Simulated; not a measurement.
# LiF (Griceite): converging an optical spectrum

Numerical settings are varied one series at a time, to find where the response of LiF (Griceite) stops changing and what that costs.

Main program and level: unnamed code; DFT, PBE, plane-wave PAW, default files, scalar-relativistic, independent-particle optical response without local fields.

## 1. The starting structure

The structure is cubic, space group Fm-3m (No. 225). Conventional cell: a = 4.028 Å, b = 4.028 Å, c = 4.028 Å, α = 90.00°, β = 90.00°, γ = 90.00°. Nearest to F lie 6 Li at 2.01 Å. Li has 6 F at 2.01 Å nearest. Farther neighbours and most contacts between anions are not listed.

## 2. Ground state and bands

The self-consistent density comes first; it also tells whether there is a gap, which decides the occupations and the need for a Drude term.

Contents of input.yaml:

```yaml
crystal:
  lattice:
    - [0.0, 2.014, 2.014]
    - [2.014, 0.0, 2.014]
    - [2.014, 2.014, 0.0]
  atoms:
    - { symbol: F, position: [0.5, 0.5, 0.5] }
    - { symbol: Li, position: [0.0, 0.0, 0.0] }
kpoints:
  mp_grid: { grid: [10, 10, 10] }
  band_path:
    path:
      - [[0.0, 0.0, 0.0], [0.5, 0.0, 0.5], [0.5, 0.25, 0.75], [0.375, 0.375, 0.75], [0.0, 0.0, 0.0], [0.5, 0.5, 0.5], [0.625, 0.25, 0.625], [0.5, 0.25, 0.75], [0.5, 0.5, 0.5], [0.375, 0.375, 0.75]]
      - [[0.625, 0.25, 0.625], [0.5, 0.0, 0.5]]
    npoints: 5
scf:
  occupations: { method: fermi_dirac, width: 0.05 }
  n_extra_bands: 6
hamiltonian:
  xc: pbe
  pseudopotentials: { kind: paw }
output:
  forces: true
  stress: true
  populations: true
  write_bands: true
```

On the command line:

```
$ dft run input.yaml --threads 4 --pin off --max-ram 8192MiB --backend cpu --events-out ev --progress --plain --runs-dir out
```

The program printed:

```text
[...]
Crystal: 2 atoms, lattice volume = 16.338 Å³
Basis set: ecut = 420 eV, 331 PW (Γ), exchange–correlation on 40×40×40 points (8 copies of the dense FFT grid, shifted against one another)
Bands: 11, of which v1, the nominal top of the filled ones, is band 5 counted from 1 (4 counted from 0)
[...]
Space group: Fm-3m (ITA 225), of the structure as read, at distance tolerance 2.5e-5 Å
k-points: 47 of 1000
[...]
preconditioner: auto → none  [insulator: Δε(μ)=9.078 eV  Ē_g=26.321 eV  σ=0.050 eV  W_gap=1.00  n_scr=0 (ndim 8)  ℏωp=26.0 eV  f_vac=0.000  D(μ)=0.00/eV (n_scr^D=0)  ε∞_Penn≈2.0]
[...]
SCF 1 converged in 7 iterations: F = -1016.167588 eV  dr2 = 3.75e-8
[...]
SCF converged after 7 iterations
Free energy (F): -1016.167588 eV
[...]
Fermi energy:    5.638276 eV
[...]
```

Run time: 0.36 s. Hardware: 4 threads of Arm Neoverse V2, shared host; peak memory 0.26 GiB.

There is a gap, 9.09 eV on the path, so no carriers' term is needed. The cell is left with a pressure of 2.1 GPa, as it stands unrelaxed at this level.

## 3. Spectrum

The spectrum is a sum over vertical transitions between filled and empty bands at the fixed density, so many empty bands are needed.

input.yaml, the sections that differ from step 2:

```yaml
kpoints:
  mp_grid: { grid: [10, 10, 10] }
scf:
  occupations: { method: fixed }
output:
  optics:
    e_range: [0, 15]
    de: 0.05
    sigma: 0.15
    nscf_kmesh: { grid: [14, 14, 14] }
    bands: { spectra_wanted_up_to: 15 }
# crystal, hamiltonian: as in step 2
```

The program printed:

```text
[...]
Crystal: 2 atoms, lattice volume = 16.338 Å³
Basis set: ecut = 420 eV, 331 PW (Γ)
Bands: 9, of which v1, the nominal top of the filled ones, is band 5 counted from 1 (4 counted from 0)
[...]
k-points: 47 of 1000
[...]
SCF 1 converged in 10 iterations: F = -1016.167579 eV  dr2 = 7.00e-14
[...]
SCF converged after 10 iterations
Free energy (F): -1016.167579 eV
[...]
Fermi energy:    0.997888 eV
[...]
(head of the table of spectra)
# eps_inf(xx yy zz) = 2.086779 2.086779 2.086779
# eps_inf_bands = all
# eps_inf_summed_bands(xx yy zz) = 1.978580 1.978580 1.978580
# eps_inf_completed(xx yy zz) = 2.086779 2.086779 2.086779
# k_sum = mesh_cells
# eps2_relative_error = 0.0015
# eps_inf_relative_error = 0.0046
# f_sum_n_eff(xx yy zz) = 4.261430 4.261430 4.261430 of n_electrons = 10.000000
# f_sum_n_eff_momentum_only(xx yy zz) = 3.434306 3.434306 3.434306
# n_bands = 12
# n_bands_set_by = photon_energy
# valid_up_to_ev = 23.895913
# evaluated_top_ev = 79.850000
# all_electron_strengths = true
# band_completion = completed
# lanczos_steps = 7
# wanted_up_to_ev = 15.000000
# change_inside_cells = 0.0003 (estimated)
```

It took 1.9 s on 4 threads; peak memory 0.47 GiB; 6.1 s of CPU time.

Table of Im ε, any direction by photon energy; read off at these points:

photon energy (eV), Im ε, any direction and a bar:
```
     8.50       0.00 
     9.00       0.04 
     9.50       0.52 #####
    10.00       0.81 #########
    10.50       1.16 ############
    11.00       2.35 #########################
    11.20       2.84 ##############################
    11.50       2.59 ###########################
    12.00       2.16 #######################
    12.50       1.79 ###################
    13.00       1.49 ################
    13.50       1.25 #############
    14.00       1.01 ###########
    14.50       0.79 ########
    15.00       0.59 ######
```

The Im ε, any direction has its highest peak at 11.2 eV. 

## 4. K-mesh of the sum at mesh points

A plain sum over mesh points converges slowly, because sharp features of the joint density of states are sampled at few places.

input.yaml, as its differences from that of step 3:

```diff
@@ -20,3 +20,4 @@
     sigma: 0.15
-    nscf_kmesh: { grid: [14, 14, 14] }
+    nscf_kmesh: { grid: [6, 6, 6] }
+    kdotp_interpolation: "off"
     bands: { spectra_wanted_up_to: 15 }
```

The other runs of the series differ from it in this setting alone.

```
k-mesh of the sum at mesh points  electronic dielectric constant ε∞, mean over x, y and z (by symmetry where fewer were run)  against the last (%)  curve against the last (%)    time  memory (GiB)
                           6×6×6                                                                                       2.087                 +0.02                        71.7  0.88 s          0.26
                           8×8×8                                                                                       2.087                 +0.00                        41.4  0.93 s          0.26
                        10×10×10                                                                                       2.087                 +0.00                        29.7   1.1 s          0.26
                        14×14×14                                                                                       2.087                 +0.00                        17.2   1.4 s          0.28
                        19×19×19                                                                                       2.087                 +0.00                        10.0   2.2 s          0.31
                        25×25×25                                                                                       2.087                 +0.00                         0.0   3.7 s          0.36
```

The curve's departure is the area between Im ε of a run and of the last, over the area under the last, as far as both reach. Times are for 4 threads of Arm Neoverse V2, shared host.

The Im ε has structure finer than the step of the table below, so its rows give means over 0.5 eV, whole bins alone (the curve runs from 0 to 15 eV). Peaks (eV: height): 6×6×6 9.85: 2.13, 10.85: 4.89, 11.90: 6.25, 12.35: 2.82, 12.70: 2.72, 13.30: 1.95, 14.20: 3.87; 14×14×14 11.25: 3.48, 11.80: 2.92, 12.55: 2.35, 13.10: 1.95; 25×25×25 11.30: 2.85.

The runs together. Im ε against photon energy; means over each step:

```
photon energy (eV)   6×6×6  14×14×14  25×25×25
               8.5  2.0e-4    1.6e-5    6.0e-6
               9.0   0.218    0.0802    0.0820
               9.5   0.180     0.525     0.507
              10.0   0.996     0.844     0.815
              10.5    1.11      1.16      1.18
              11.0    2.79      2.27      2.26
              11.5   0.585      2.45      2.59
              12.0    3.92      2.22      2.14
              12.5    2.20      1.95      1.79
              13.0   0.814      1.42      1.51
              13.5   0.944      1.29      1.26
              14.0    1.58     0.854      1.01
              14.5   0.739     0.935     0.793
```

Even the cheapest run, 6×6×6, lies within 1 % of the last. The curve still moves by 10 % between the last two runs.

## 5. K-mesh with k·p interpolation

Interpolation inside the mesh's cells should converge on much coarser meshes.

input.yaml, as its differences from that of step 4:

```diff
@@ -21,3 +21,2 @@
     nscf_kmesh: { grid: [6, 6, 6] }
-    kdotp_interpolation: "off"
     bands: { spectra_wanted_up_to: 15 }
```

The other runs of the series differ from it in this setting alone.

```
k-mesh with k·p interpolation  electronic dielectric constant ε∞, mean over x, y and z (by symmetry where fewer were run)  against the last (%)  main peak (eV)  curve against the last (%)   time  memory (GiB)
                        6×6×6                                                                                       2.086                 -0.05           11.20                         0.4  1.1 s           0.4
                        8×8×8                                                                                       2.087                 +0.01           11.20                         0.4  1.2 s          0.41
                     10×10×10                                                                                       2.087                 -0.00           11.19                         0.0  1.4 s          0.43
                     14×14×14                                                                                       2.087                 -0.00           11.20                         0.4  1.9 s          0.47
                     20×20×20                                                                                       2.087                 +0.00           11.19                         0.0  3.1 s          0.55
```

Times are for 4 threads of Arm Neoverse V2, shared host.

The runs together. Table of Im ε by photon energy; read off at these points:

```
photon energy (eV)   6×6×6  10×10×10 = 20×20×20
              8.50       0                    0
              9.00  0.0352               0.0395
              9.50   0.517                0.518
             10.00   0.813                0.812
             10.50    1.16                 1.16
             11.00    2.36                 2.38
             11.20    2.83                 2.83
             11.50    2.58                 2.57
             12.00    2.16                 2.15
             12.50    1.79                 1.79
             13.00    1.48                 1.48
             13.50    1.25                 1.25
             14.00    1.01                 1.01
             14.50   0.792                0.792
             15.00   0.587                0.586
```

Even the cheapest run, 6×6×6, lies within 1 % of the last. The whole curve is within 5 % from 6×6×6 on.

## 6. Number of bands

Each empty band adds transitions at higher energy and a little to the static response.

input.yaml, as its differences from that of step 5:

```diff
@@ -20,3 +20,3 @@
     sigma: 0.15
-    nscf_kmesh: { grid: [6, 6, 6] }
-    bands: { spectra_wanted_up_to: 15 }
+    nscf_kmesh: { grid: [14, 14, 14] }
+    bands: { spectra_wanted_up_to: 6 }
```

The other runs of the series differ from it in this setting alone.

```
number of bands  ε∞ from the summed bands alone  against the last (%)   time  memory (GiB)
        9 bands                           1.887                 -8.58  1.8 s          0.43
       10 bands                           1.938                 -6.15  1.8 s          0.45
       12 bands                           1.979                 -4.16  1.9 s          0.47
       16 bands                           2.032                 -1.59    2 s           0.5
       25 bands                           2.065                 +0.00  2.2 s          0.54
```

Times are for 4 threads of Arm Neoverse V2, shared host.

The runs together. Im ε, 9 bands = 12 bands = 25 bands against photon energy; read off at these points:

```
photon energy (eV)  Im ε, 9 bands = 12 bands = 25 bands
              8.50                                    0
              9.00                               0.0353
              9.50                                0.516
             10.00                                0.813
             10.50                                 1.16
             11.00                                 2.35
             11.20                                 2.84
             11.50                                 2.59
```

The last two runs still differ by 1.6 %, so the number of bands isn't converged to 1 % within this series. With the program's estimate for the higher bands added, the runs give 2.087 to 2.087, so the estimate removes most of this error.

## 7. Basis size

The basis has to describe filled and empty states alike.

input.yaml, as its differences from that of step 6:

```diff
@@ -15,2 +15,4 @@
   pseudopotentials: { kind: paw }
+basis:
+  ecutwfc: 230.0
 output:
@@ -21,2 +23,2 @@
     nscf_kmesh: { grid: [14, 14, 14] }
-    bands: { spectra_wanted_up_to: 6 }
+    bands: { spectra_wanted_up_to: 15 }
```

The other runs of the series differ from it in this setting alone.

```
basis size  electronic dielectric constant ε∞, mean over x, y and z (by symmetry where fewer were run)  against the last (%)  main peak (eV)  curve against the last (%)   time  memory (GiB)
    230 eV                                                                                       2.039                 -2.30           11.32                         7.6  1.5 s          0.46
    290 eV                                                                                       2.078                 -0.44           11.15                         2.5  1.6 s          0.47
    360 eV                                                                                       2.083                 -0.20           11.21                         0.8  1.7 s          0.46
    420 eV                                                                                       2.087                 -0.03           11.20                         0.3  1.9 s          0.47
    520 eV                                                                                       2.087                 -0.01           11.20                         0.1  2.2 s          0.47
    670 eV                                                                                       2.087                 +0.00           11.19                         0.0  2.5 s          0.48
```

Times are for 4 threads of Arm Neoverse V2, shared host.

From 290 eV on, the result stays within 1 % of the last run, at 62 % of its time. The whole curve is within 5 % from 290 eV on.

## 8. K-mesh of the static perturbation run

This series holds local fields and the functional's kernel, unlike the sums above. Perturbation theory needs no empty bands, but the field response converges with the mesh more slowly than the energy.

input.yaml, the sections that differ from step 7:

```yaml
kpoints:
  mp_grid: { grid: [5, 5, 5] }
dielectric:
  field_mesh: kpoints
# crystal, scf, hamiltonian: as in step 7
# basis: removed
# output: removed
```

The other runs of the series differ from it in this setting alone.

```
k-mesh of the static perturbation run  electronic dielectric constant ε∞, mean over x, y and z (by symmetry where fewer were run)  against the last (%)    time  memory (GiB)
                                5×5×5                                                                                       2.056                 -0.08  0.44 s          0.26
                                7×7×7                                                                                       2.058                 -0.00  0.76 s          0.27
                             10×10×10                                                                                       2.058                 +0.00   1.7 s          0.29
                             13×13×13                                                                                       2.058                 +0.00   2.3 s          0.33
```

Times are for 4 threads of Arm Neoverse V2, shared host.

Even the cheapest run, 5×5×5, lies within 1 % of the last.

## 9. What came out

* k-mesh of the sum at mesh points: 6×6×6 (2.087, 0.88 s)
* k-mesh with k·p interpolation: 6×6×6 (2.086, 1.1 s)
* number of bands: not converged (2.065, 2.2 s)
* basis size: 290 eV (2.078, 1.6 s)
* k-mesh of the static perturbation run: 5×5×5 (2.056, 0.44 s)

In words: Settings that hold the static response within 1 %: basis size: 290 eV; k-mesh of the static perturbation run: 5×5×5; k-mesh with k·p interpolation: 6×6×6; k-mesh of the sum at mesh points: 6×6×6. Not converged here: number of bands (summed bands alone). The static response is most sensitive to the number of bands (summed bands alone), where the cheapest run is off by 8.6 %. For the whole curve within 5 %: k-mesh with k·p interpolation: 6×6×6; basis size: 290 eV. Converging each setting alone doesn't prove that they hold together. Convergence concerns the numerics only. In the base spectrum excitons and phonon-assisted transitions are missing, and so are local fields; PBE gaps are as a rule too small, which pulls the onset down and ε∞ up. In the base run ε includes the program's bounded estimate of what the bands above those summed add.

[Logs are printed without paths, hosts, clocks, repeated set-up lines and the standing remarks that a program may print on its own settings, such as how far it seeks lower states.]

[Hosts, paths, dates, database ids (printed as entryN), source tags and the programs' standing remarks are cut or masked in the printed files.]
